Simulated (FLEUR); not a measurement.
Records of electronic-structure calculations.

```
! title: Magnetic state of EuO from several starts
! method: PBE with U = 6 eV on Eu f; all-electron FLAPW, Dirac cores, scalar-relativistic bands
! program: FLEUR MaX-R8.1
! settings of one run: kmax 3.6 1/bohr, gmax 10.8 1/bohr, muffin tin radii Eu: 2.8, O: 1.71 bohr, lmax Eu: [10, 8], O: [6, 4], hist occupations, smearing width 0.05 eV, mixer Anderson, mixing 0.05, max iterations 120, stop 0.0001 me/bohr³, collinear spin, 8×8×8 k-mesh, double counting FLL, mesh matched on, seeded occupations whole cubic f orbitals, Hund's first rule, starting moments 7 0 μB
! cost: 4 runs, 2.7 min in all on 4 MPI ranks of Arm Neoverse V1, shared host (the runs of this entry)
! notes: The run is spin-polarised, with a total moment of 7.00 μB a cell. Only 4 starts were tried; other patterns of signs, canted and longer-period orders were not.
! lowest state found: ferromagnetic (initial ferro +)
! largest site spin moment: 6.95 μB
! next finished state: antiferromagnetic, 18.9 meV a seeded atom higher
! spinless run over the lowest (under a U no clean measure of the moments): 8001 meV a seeded atom
CELL_PARAMETERS angstrom
0.00000 2.57195 2.57195
2.57195 0.00000 2.57195
2.57195 2.57195 0.00000
ATOMIC_POSITIONS crystal
Eu 0.00000 0.00000 0.00000
O 0.50000 0.50000 0.50000
```

[Logs and program files are shortened in this print: banners, set-up blocks, solver, clock and traceback lines can be left out without a mark of their own.]

[Logs are printed without paths, hosts, clocks, repeated set-up lines and the standing remarks that a program may print on its own settings, such as how far it seeks lower states.]

[Hosts, paths, dates, database ids (printed as entryN), source tags and the programs' standing remarks are cut or masked in the printed files.]

[Where a cell is said to come from a database of computed structures, the database is the Materials Project.]
